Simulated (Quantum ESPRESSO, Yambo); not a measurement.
A series of runs on KBr (Fm-3m).

The structure is cubic, space group Fm-3m (No. 225). Conventional cell: a = 6.600 Å, b = 6.600 Å, c = 6.600 Å, α = 90.00°, β = 90.00°, γ = 90.00°. K has 6 Br at 3.30 Å nearest. Br has 6 K at 3.30 Å nearest. Farther neighbours and most contacts between anions are not listed.

```
K Br
1.0
     0.00000    3.30000    3.30000
     3.30000    0.00000    3.30000
     3.30000    3.30000    0.00000
K Br
1 1
Direct
  0.00000 0.00000 0.00000
  0.50000 0.50000 0.50000
```

The cell and positions come from the Crystallography Open Database and are kept as given unless a step says otherwise.

G0W0 on PBE (4×4×4 mesh, Godby-Needs plasmon pole) with the bands raised and the other setting held. Program: Yambo 5.3.0.

```tsv
run	1000 / bands	G0W0 gap (eV)
474 bands, screening to 197.3 eV	2.11	7.781
343 bands, screening to 197.3 eV	2.915	7.771
227 bands, screening to 197.3 eV	4.405	7.739
129 bands, screening to 197.3 eV	7.752	7.669
39 bands, screening to 197.3 eV	25.64	7.550
```

Q: Fit the values against 1000 / bands by a straight line and predict the withheld run, 70 bands, screening to 197.3 eV (1000 / bands = 14.29). How good is the prediction?

Least squares: the means are x = 8.565 and y = 7.702 eV; Σ(x − x̄)(y − ȳ) = -3.623 and Σ(x − x̄)² = 383.1, so the slope is -0.009457.

G0W0: 7.783 −0.00946 x eV, with an r.m.s. residual of 0.021 eV. It predicts 7.648 eV; the run gave 7.573 eV, a miss of −0.075 eV, 33 % of the range of the series. The form is too simple for this series: the cheapest rung is not yet where the law holds.

With all rows in place the slope between neighbours lies between -0.02119 and -0.002059, so the series is no line and its intercept is not to be trusted; the two rows nearest to it give 7.806 eV.

Bands and cutoff are coupled, so one setting never gives the basis limit.

Limits: not at the basis limit; no spin-orbit coupling.

Wall times in the study that this comes from, which may hold more runs than are used here (PBE, KBr, 2 atoms, cutoff 76 Ry), all on 4 MPI ranks of Arm Neoverse V1, shared host:

| program | run | k-mesh | bands | wall time |
| --- | --- | --- | --- | --- |
| Quantum ESPRESSO's pw.x | SCF | 6×6×6 | – | 10 s |
| Quantum ESPRESSO's pw.x | states at fixed density | 4×4×4 | 474 | 93 s |

Each time is that of one step. Some steps read the files of earlier runs, which need not all be listed here.

[Paths, hosts, dates, memory and timing lines, banners, echoed tables and standing remarks are left out of the program output.]

[Logs are printed without paths, hosts, clocks, repeated set-up lines and the standing remarks that a program may print on its own settings, such as how far it seeks lower states.]

[Runs of the session that timed out or met a known fault of the program may be left out.]

[Hosts, paths, dates, database ids (printed as entryN), source tags and the programs' standing remarks are cut or masked in the printed files.]

[This study's Quantum ESPRESSO runs used version 7.5.]
